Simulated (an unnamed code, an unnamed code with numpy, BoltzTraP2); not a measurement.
# Band extrema and thermoelectric coefficients of BAs, part 2 of 2

Aim: where do the bands of BAs have their extrema, how heavy are electrons and holes, and what Seebeck coefficient follows?

unnamed code; DFT LDA, scalar-relativistic, plane waves, PAW.

So far, gap on the ground-state mesh (eV): step 2 (a first look on a coarse mesh) 1.23; step 3 (k-mesh 10×10×10, smearing width 0.02 eV) 1.13.

## Step 7: Curvature at the band edges

The curvature is taken from levels at small steps around each extremum, in 13 directions and at two step lengths.

Contents of input.yaml:

```yaml
crystal:
  lattice:
    - [0.0, 2.3885, 2.3885]
    - [2.3885, 0.0, 2.3885]
    - [2.3885, 2.3885, 0.0]
  atoms:
    - { symbol: B, position: [0.0, 0.0, 0.0] }
    - { symbol: As, position: [0.75, 0.75, 0.75] }
kpoints:
  mp_grid: { grid: [10, 10, 10] }
hamiltonian:
  xc: lda
scf:
  occupations: { method: gaussian, width: 0.01 }
  n_extra_bands: 8
output:
  eigenvalues: true
  eigenstates:
    kpoints:
      - [0.0, 0.400286844, 0.400286844]
      - [0.0, 0.403327977, 0.403327977]
      - [0.003041133, 0.400286844, 0.403327977]
      - [0.003041133, 0.403327977, 0.400286844]
      - [0.002150406, 0.40243725, 0.404587655]
      - [-0.002150406, 0.40243725, 0.400286844]
      - [0.002150406, 0.404587655, 0.40243725]
      - [-0.002150406, 0.400286844, 0.40243725]
      [... 98 more points cut here ...]
checkpoint:
  read: start.run
  write: ck
  compress: false
  write_wavefunctions: false
  write_every: 100000
```

The run is started by

```sh
> dft run input.yaml --threads 4 --pin off --max-ram 9216MiB --backend cpu --events-out ev --progress --plain --runs-dir out
```

Numbers of over 12 decimals in the logs are rounded to 6 here.

What it wrote:

```text
[...]
Crystal: 2 atoms, lattice volume = 27.252 Å³
Basis set: ecut = 420 eV, 531 PW (Γ)
Bands: 17, of which v1, the nominal top of the filled ones, is band 9 counted from 1 (8 counted from 0)
Symmetry: 24 space group operations
[...]
k-points: 47 of 1000 (time reversal used)
[...]
SCF iter   2: F=-4923.519197 eV  HF=-4923.519197 eV  |F-HF|=1.30e-10  |Δ(HF+E_count)|=   1.99e-8  Δρ=2.43e-6  dr2=6.03e-10  ethr=1.17e-11  ⟨swp⟩=3.6  Hψ=2138  notcnv=0
SCF 1 converged in 2 iterations: F = -4923.519197 eV  dr2 = 6.03e-10
[...]
SCF converged after 2 iterations
Free energy (F): -4923.519197 eV
[...]
Internal energy: -4923.519197 eV  (E = F + TS)
E sigma→0 (E₀):  -4923.519197 eV
Fermi energy:    11.405250 eV
[...]
--- Band table (eV; the first three rows and the last of 47) ---
  k-point 0: bands = [... 5 lower, -4.5508, 10.8406, 10.8406, 10.8406, 14.0938, 14.0938, 14.0938, 15.4874, ... 4 higher]
  k-point 1: bands = [... 5 lower, -4.3873, 9.4512, 10.5398, 10.5398, 14.2244, 14.4895, 14.4895, 16.3644, ... 4 higher]
  k-point 2: bands = [... 5 lower, -3.9050, 7.0942, 9.9673, 9.9673, 14.0121, 15.2045, 15.2045, 17.9550, ... 4 higher]
  k-point 46: bands = [... 5 lower, -0.2925, 2.8551, 5.4768, 5.7304, 15.3352, 15.6152, 18.6440, 18.6775, ... 4 higher]
```

Run time: 0.89 s. Hardware: 4 threads of Intel Xeon Platinum 8488C (Sapphire Rapids), shared host; peak memory 0.35 GiB.

Numbers from this step:

| Quantity | Value |
| --- | --- |
| gap | 1.129 eV |
| least direct gap at the extrema | 3.253 eV |

Principal masses from central differences at 0.008 and 0.03 1/Å; none where several bands meet, where no mass tensor could be fitted or where the gap at the point is too small for a parabola. Band extrema:

```csv
band,point,k1,k2,k3,valleys in the zone,degeneracy,E - E_VBM (eV),direct gap there (eV),m1 (m_e),m2 (m_e),m3 (m_e),DOS mass of one valley (m_e),conductivity mass (m_e),non-parabolicity (1/eV)
conduction,Γ-X 0.80,0,0.4003,0.4003,6,1,1.129,4.974,0.214,0.214,1.11,0.371,0.293,-
valence,Γ,0,0,0,1,3,0,3.253,-,-,-,-,-,-
```

Cartesian directions of the cell. Directional masses, by row:

```csv
band,point,branch from the edge,offset from the edge (eV),m along 100 (m_e),m along 010 (m_e),m along 001 (m_e),m along 110 (m_e),m along 101 (m_e),m along 011 (m_e),m along 111 (m_e)
conduction,Γ-X 0.80,1,0,1.11,0.214,0.214,0.359,0.359,0.214,0.293
valence,Γ,1,0,0.233,0.233,0.233,1.9,1.9,1.9,0.562
valence,Γ,2,0,0.233,0.233,0.233,0.233,0.233,0.233,0.562
valence,Γ,3,0,0.225,0.225,0.225,0.122,0.122,0.122,0.106
```

Band alignment, in eV, zero at the valence-band maximum:

```csv
,energy (eV)
conduction Γ-X 0.80,1.13
valence Γ,0.00
valence Γ,0.00
valence Γ,0.00
```

The refined gap is 1.129 eV, within a few meV of the value on the ground-state mesh. The valence top is threefold here, which spin–orbit coupling would split.

## Step 8: Boltzmann transport at constant relaxation time

The bands are interpolated by star functions and summed on a fine mesh. With rigid bands and one relaxation time τ, the Seebeck coefficient is free of τ and the conductivities scale with it.

This step: DFT LDA, scalar-relativistic, plane waves, PAW (unnamed code with numpy post-processing).

Numbers from this step:

* hole density-of-states mass at 300 K: 0.829 m_e, all valleys
* electron density-of-states mass at 300 K: 1.2 m_e, all valleys; rough where light
* gap used: 1.129 eV

Rigid bands, constant relaxation time; rows that the mesh does not resolve are left out; x, y and z agree. Transport, by row, the first 40 of 48 rows:

```csv
T (K),"doping (cm^-3, + holes)",mu - E_VBM (eV),S x (uV/K),sigma/tau x (1/(Ω m s)),kappa_e/tau x (W/(m K s)),S² sigma/tau x (W/(m K² s)),"R_H, B along z (cm³/C)",Lorenz number (1e-8 V²/K²),conductivity mass (m_e),minority/majority carriers,mean S with tau ~ 1/DOS (uV/K)
300,-1.00e21,1.393,-40.6,7.47e19,5.40e14,1.23e11,-0.00456,2.41,0.377,7.50e-26,-16.1
300,-3.00e20,1.252,-81,2.54e19,1.68e14,1.67e11,-0.0176,2.2,0.332,5.80e-23,-49.9
300,-1.00e20,1.182,-145.5,8.83e18,5.29e13,1.87e11,-0.0538,2,0.319,2.70e-21,-108.1
300,-3.00e19,1.134,-237.1,2.68e18,1.50e13,1.51e11,-0.18,1.86,0.315,5.60e-20,-196.8
300,-1.00e19,1.101,-328.3,8.96e17,4.88e12,9.66e10,-0.541,1.81,0.314,6.00e-19,-286.9
300,-3.00e18,1.068,-430.9,2.69e17,1.45e12,5.00e10,-1.8,1.8,0.314,7.20e-18,-389
300,-1.00e18,1.039,-525.2,8.97e16,4.82e11,2.48e10,-5.41,1.79,0.314,6.60e-17,-483.2
300,-1.00e17,0.9796,-723.5,8.97e15,4.81e10,4.70e9,-54.1,1.79,0.314,6.60e-15,-681.4
300,1.00e17,0.1355,700,1.01e16,6.19e10,4.95e9,55.9,2.04,0.279,6.60e-15,611.1
300,1.00e18,0.0756,502.1,1.01e17,6.18e11,2.55e10,5.58,2.04,0.279,6.50e-17,413.5
300,3.00e18,0.0464,408.6,3.04e17,1.85e12,5.08e10,1.85,2.03,0.278,7.00e-18,320.7
300,1.00e19,0.0126,308.7,1.02e18,6.11e12,9.70e10,0.548,2,0.277,5.70e-19,223.9
300,3.00e19,-0.0224,222.8,3.07e18,1.78e13,1.52e11,0.177,1.93,0.276,4.90e-20,150.2
300,1.00e20,-0.0721,135,1.01e19,5.73e13,1.84e11,0.0502,1.89,0.28,2.10e-21,100.9
300,3.00e20,-0.1509,65.7,2.86e19,1.87e14,1.23e11,0.0157,2.18,0.296,3.40e-23,47.3
300,1.00e21,-0.3322,30.9,8.32e19,5.92e14,7.96e10,0.00466,2.37,0.339,9.20e-27,15.2
600,-1.00e21,1.382,-82.3,7.39e19,1.02e15,5.00e11,-0.00445,2.31,0.381,1.70e-13,-42.1
600,-3.00e20,1.232,-145.1,2.44e19,3.01e14,5.14e11,-0.017,2.06,0.346,1.00e-11,-98.6
600,-1.00e20,1.145,-225.3,8.41e18,9.70e13,4.27e11,-0.0523,1.92,0.335,1.60e-10,-176.5
600,-3.00e19,1.072,-323.7,2.55e18,2.85e13,2.68e11,-0.176,1.86,0.331,2.20e-9,-273.9
600,-1.00e19,1.012,-416.9,8.54e17,9.44e12,1.48e11,-0.528,1.84,0.33,2.10e-8,-366.8
600,-3.00e18,0.9481,-520.1,2.56e17,2.82e12,6.94e10,-1.76,1.84,0.33,2.40e-7,-469.9
600,-1.00e18,0.891,-614.6,8.55e16,9.41e11,3.23e10,-5.28,1.84,0.33,2.20e-6,-564.4
600,-1.00e17,0.7718,-812.4,8.56e15,1.01e11,5.65e9,-52.8,1.97,0.329,2.20e-4,-761.9
600,1.00e17,0.3366,789.7,9.78e15,1.06e11,6.10e9,50.5,1.81,0.288,2.20e-4,730.7
600,1.00e18,0.2174,591.8,9.78e16,1.00e12,3.42e10,5.05,1.71,0.288,2.20e-6,532.9
600,3.00e18,0.1602,497.3,2.93e17,3.00e12,7.25e10,1.68,1.71,0.288,2.40e-7,438.9
600,1.00e19,0.0964,394.2,9.76e17,1.00e13,1.52e11,0.503,1.71,0.289,2.10e-8,337.5
600,3.00e19,0.0354,301.2,2.92e18,3.02e13,2.65e11,0.166,1.72,0.29,2.20e-9,249
600,1.00e20,-0.0411,202.5,9.60e18,1.03e14,3.93e11,0.0488,1.78,0.294,1.50e-10,161.4
600,3.00e20,-0.1377,120.8,2.76e19,3.28e14,4.03e11,0.0157,1.98,0.306,7.70e-12,88.4
600,1.00e21,-0.3252,60.6,8.21e19,1.12e15,3.01e11,0.00466,2.28,0.343,6.10e-14,33.3
900,-1.00e21,1.363,-119.5,7.28e19,1.46e15,1.04e12,-0.0043,2.22,0.387,3.10e-9,-70.4
900,-3.00e20,1.198,-195,2.34e19,4.32e14,8.90e11,-0.0161,2.05,0.361,8.70e-8,-139.7
900,-1.00e20,1.089,-280.2,8.01e18,1.42e14,6.28e11,-0.0499,1.96,0.352,1.10e-6,-223.6
900,-3.00e19,0.9874,-380.5,2.42e18,4.22e13,3.51e11,-0.168,1.93,0.349,1.30e-5,-323.4
900,-1.00e19,0.8997,-473.9,8.10e17,1.43e13,1.82e11,-0.504,1.96,0.348,1.20e-4,-416.7
900,-3.00e18,0.8055,-574.8,2.44e17,5.20e12,8.06e10,-1.67,2.37,0.347,0.0014,-516.7
900,-1.00e18,0.7209,-647.7,8.33e16,4.36e12,3.49e10,-4.78,5.81,0.343,0.012,-582.8
900,-1.00e17,0.5836,-272.8,2.08e16,1.21e13,1.55e9,-6.16,64.6,-,0.42,-120.5
```

Mean of the diagonal. Seebeck coefficient against p-type doping:

```csv
p-type doping (cm^-3),300 K (μV/K),600 K (μV/K),900 K (μV/K)
1.0e17,700,790,339
1.0e18,502,592,622
3.0e18,409,497,544
1.0e19,309,394,443
3.0e19,223,301,349
1.0e20,135,202,248
3.0e20,65.7,121,162
1.0e21,30.9,60.6,88.4
```

The density of states by energy, zero at the valence-band maximum; read off at these points:

```csv
energy (eV),density of states (states/eV/cell)
-1.48,0.516
-1.40,0.442
-1.20,0.421
-1.00,0.361
-0.80,0.247
-0.60,0.167
-0.40,0.157
-0.20,0.086
0.00,0.004
0.20,0
0.40,0
0.60,0
0.80,0
1.00,0
1.20,0.0680
1.40,0.189
1.60,0.295
1.80,0.375
1.92,0.458
2.00,0.456
2.04,0.492
2.20,0.527
2.40,0.560
2.46,0.646
2.60,0.673
```

The hot, lightly doped rows show conduction by both carriers. Its onset is set by the gap, which a semilocal level does not get right.

Settings: bands on 24×24×24 points, 2526 star functions (5 a point), sums on 120×120×120; no shift of the gap.

The thermal density-of-states mass of electrons, 1.2 mₑ, agrees with 1.2 mₑ from the curvature and the valley count.

## Step 9: The same bands in BoltzTraP2

A public code on the same bands checks the own sums.

This step: DFT LDA, scalar-relativistic, plane waves, PAW; rigid bands, constant relaxation time (BoltzTraP2 26.3.1).

The run is started by

```sh
> btp2 -vv -n 4 interpolate -m 5 -e -0.1 -E 0.1 boltztrap.boltztrap
> btp2 -vv -n 4 integrate interpolation.bt2 250:800:250
```

What it wrote:

```text
[... loader messages cut ...]
INFO    │ successfully loaded a VASP calculation
INFO    │ Fermi energy: 0.419137
INFO    │ Number of independent second-order linear response tensors: 1
INFO    │ Nvalence (before BANDANA) = 18.0
INFO    │ BANDANA output
INFO    │ 6 0.077085 0.398385 True
INFO    │ 7 0.174874 0.398385 True
INFO    │ 8 0.207301 0.398385 True
INFO    │ 9 0.440124 0.589465 True
INFO    │ 10 0.450965 0.670123 True
INFO    │ 11 0.517936 0.811920 True
INFO    │ Nvalence (after BANDANA chops off low and high lying bands) = 6.0
INFO    │ there are 413 irreducible k points in the input
INFO    │ 2065 irreducible k points have been requested
INFO    │ 48 unique rotations
INFO    │ 99120 total k points in the sphere
INFO    │ 2389 irreducible k points have been generated
INFO    │ the interpolation took 1.52 s
INFO    │ about to save the results to <dir>
INFO    │ saving the results took 0.158 s
INFO    │ successfully loaded a BT2 calculation
INFO    │ Fermi energy: 0.419137
INFO    │ sucessfully loaded interpolation.bt2
INFO    │ rebuilding the bands took 1.25 s
INFO    │ computing the DOS took 0.88 s
INFO    │ smoothing the DOS took 0.000713 s
INFO    │ Temperatures: [250. 500. 750.]
INFO    │ Fermi level from DFT: 0.419137
INFO    │ Refined Fermi level: 0.419174
INFO    │ Intrinsic chemical potential for each T: [0.41917431 0.41917431 0.41917431]
INFO    │ Chemical potentials: [0.09919079 0.09958657 0.09998234 ... 0.78902539 0.78942117 0.78981694]
INFO    │ computing the FD moments took 0.773 s
INFO    │ trace output file: interpolation.trace
INFO    │ conductivity/seebeck output file: interpolation.condtens
INFO    │ Hall coefficient output file: interpolation.halltens
INFO    │ JSON output file: interpolation.btj
```

The job ended after 8.7 s (4 threads; peak memory 0.7 GiB; 11 s of CPU time).

Resolved: 1.6 or more steps of the interpolation mesh to the thermal or Fermi wavevector, and some 400 points in the thermal shell; interpolated between the rows of .condtens and .halltens to the stated doping; x, y and z agree. Transport, by row:

```csv
T (K),"doping (cm^-3, + holes)",mu - E_VBM (eV),S x (uV/K),sigma/tau x (1/(Ω m s)),kappa_e/tau x (W/(m K s)),"R_H xyz, B along z (cm³/C)",resolved by the mesh
250,-1.00e21,1.394,-37.3,7.49e19,4.48e14,-0.00455,no
250,-3.00e20,1.254,-68.9,2.58e19,1.41e14,-0.0175,no
250,-1.00e20,1.185,-124.9,8.90e18,4.54e13,-0.0538,no
250,-3.00e19,1.142,-213.8,2.74e18,1.27e13,-0.178,no
250,-1.00e19,1.113,-304.8,9.22e17,4.06e12,-0.53,no
250,-1.00e18,1.061,-502.4,9.22e16,3.94e11,-5.31,no
250,1.00e18,0.0557,478.1,9.63e16,5.37e11,5.71,no
250,1.00e19,0.0012,284.4,1.01e18,5.55e12,0.545,no
250,3.00e19,-0.0307,203.7,3.09e18,1.62e13,0.173,no
250,1.00e20,-0.0765,119.6,1.05e19,4.83e13,0.0492,no
250,3.00e20,-0.1522,62.6,2.93e19,1.57e14,0.0134,no
250,1.00e21,-0.3327,23.1,8.51e19,4.88e14,0.00389,no
500,-1.00e21,1.386,-68.5,7.42e19,8.67e14,-0.0045,yes
500,-3.00e20,1.241,-125.8,2.48e19,2.58e14,-0.0172,no
500,-1.00e20,1.16,-202.3,8.56e18,8.28e13,-0.0529,yes
500,-3.00e19,1.095,-299.1,2.61e18,2.42e13,-0.177,yes
500,-1.00e19,1.044,-391.7,8.73e17,7.98e12,-0.531,yes
500,-1.00e18,0.9433,-589.3,8.75e16,7.93e11,-5.31,yes
500,1.00e18,0.1666,571.2,9.96e16,8.61e11,5.03,no
500,1.00e19,0.0651,373.8,9.97e17,8.62e12,0.5,no
500,3.00e19,0.013,281.4,2.99e18,2.59e13,0.165,no
500,1.00e20,-0.0541,183.9,9.86e18,8.75e13,0.0482,no
500,3.00e20,-0.1435,103.8,2.82e19,2.79e14,0.0155,no
500,1.00e21,-0.328,51.4,8.26e19,9.51e14,0.00455,no
750,-1.00e21,1.373,-101.3,7.33e19,1.24e15,-0.00438,yes
750,-3.00e20,1.217,-171.4,2.39e19,3.67e14,-0.0165,no
750,-1.00e20,1.119,-254.4,8.20e18,1.19e14,-0.0511,yes
750,-3.00e19,1.032,-353.9,2.49e18,3.54e13,-0.172,yes
750,-1.00e19,0.9577,-447.3,8.33e17,1.18e13,-0.516,yes
750,-1.00e18,0.8076,-644.3,8.35e16,1.26e12,-5.16,yes
750,1.00e18,0.2962,618.3,9.60e16,1.29e12,4.87,yes
750,1.00e19,0.1457,421,9.58e17,1.21e13,0.486,yes
750,3.00e19,0.071,327.4,2.87e18,3.65e13,0.161,yes
750,1.00e20,-0.0197,227.2,9.44e18,1.24e14,0.0479,yes
750,3.00e20,-0.1265,142.5,2.72e19,3.92e14,0.0158,no
750,1.00e21,-0.3198,75.1,8.15e19,1.35e15,0.00465,yes
```

## Step 10: Transport again, with the gap or the interpolation changed

A gap that is too small overstates the minority carriers when hot, so the conduction bands are shifted up rigidly.

This step: DFT LDA, scalar-relativistic, plane waves, PAW (unnamed code with numpy post-processing).

This step gave:

```yaml
gap_used: 1.72 eV
```

Mean of the diagonal. The Seebeck coefficient by n-type doping:

```csv
n-type doping (cm^-3),300 K (μV/K),600 K (μV/K),900 K (μV/K)
1.0e17,-724,-813,-869
1.0e18,-525,-615,-672
3.0e18,-431,-520,-578
1.0e19,-328,-417,-474
3.0e19,-237,-324,-380
1.0e20,-146,-225,-280
3.0e20,-81,-145,-195
1.0e21,-40.6,-82.3,-120
```

Mean of the diagonal. Table of Seebeck coefficient by p-type doping:

```csv
p-type doping (cm^-3),300 K (μV/K),600 K (μV/K),900 K (μV/K)
1.0e17,700,790,838
1.0e18,502,592,641
3.0e18,409,497,546
1.0e19,309,394,443
3.0e19,223,301,349
1.0e20,135,202,248
3.0e20,65.7,121,162
1.0e21,30.9,60.6,88.4
```

Settings: bands on 24×24×24 points, 2526 star functions (5 a point), sums on 120×120×120; conduction bands shifted by 0.59 eV, to a gap of 1.72 eV (a typed value near the measured gaps).

For p-type 1e18 cm⁻³ at 900 K the Seebeck coefficient goes from 622 to 641 µV/K.

## Step 11: Summary of results

```json
{
  "gap": "1.129 eV, indirect",
  "valence-band maximum": "Γ",
  "conduction-band minimum": "Γ–X at 0.80",
  "electron masses (mₑ)": "0.214, 0.214, 1.11",
  "electron valleys": "6",
  "hole masses along [100], from the top branch down (mₑ)": "0.233, 0.233, 0.225",
  "hole masses along [111], from the top branch down (mₑ)": "0.562, 0.562, 0.106",
  "Seebeck coefficient at 300 K, n-type 1e19 cm⁻³ (x, y, z)": "-328, -328, -328 µV/K",
  "Seebeck coefficient at 300 K, p-type 1e19 cm⁻³ (x, y, z)": "309, 309, 309 µV/K"
}
```

BAs has an indirect gap of 1.13 eV at this level, from Γ to Γ–X at 0.80, with conductivity masses of 0.29 mₑ (from the curvature) for electrons and 0.28 mₑ (thermal average) for holes. The conduction valley is strongly anisotropic: its heaviest mass is 5.2 times its lightest. The valence top is 3-fold degenerate, so holes have several branches whose masses depend on direction. Spin–orbit coupling, left out here, would split a branch off, which lowers the hole density of states and the p-type Seebeck coefficient. At 1e20 cm⁻³ and 300 K the power factor over τ is about equal for electrons and holes. At low doping and high temperature, carriers excited across this gap cut the Seebeck coefficient and raise the Lorenz number. Between 1e17 and 1e18 cm⁻³ the Seebeck coefficient of holes falls by 198 µV/K, the (k/e) ln 10 = 198 µV/K a decade of a non-degenerate gas. Semilocal functionals usually give gaps that are too small, and light masses that are too light along with them. Spin–orbit coupling is left out, which can shift and split bands of the heavier elements. The cell is held at the given size, where this functional leaves a pressure of -3.9 GPa; gaps, masses and elastic constants belong to that cell.

Comparison with the measured values:

| quantity | measured | LDA |
| --- | --- | --- |
| band gap (direct gap) (eV) | 4.12 | 3.25 (-0.87 eV) |

Measured values from arxiv:1911.04914 (2019).

**Verdict.** The band gap is off by -0.87 eV: a clear miss. Local and semilocal functionals usually give gaps below the measured ones. An optical gap can lie under the band gap by the exciton's binding. Zero-point and thermal motion shift the measured gap.

[Launcher and loader lines and one remark on files are left out of these logs.]

[Logs are printed without paths, hosts, clocks, repeated set-up lines and the standing remarks that a program may print on its own settings, such as how far it seeks lower states.]

[Hosts, paths, dates, database ids (printed as entryN), source tags and the programs' standing remarks are cut or masked in the printed files.]
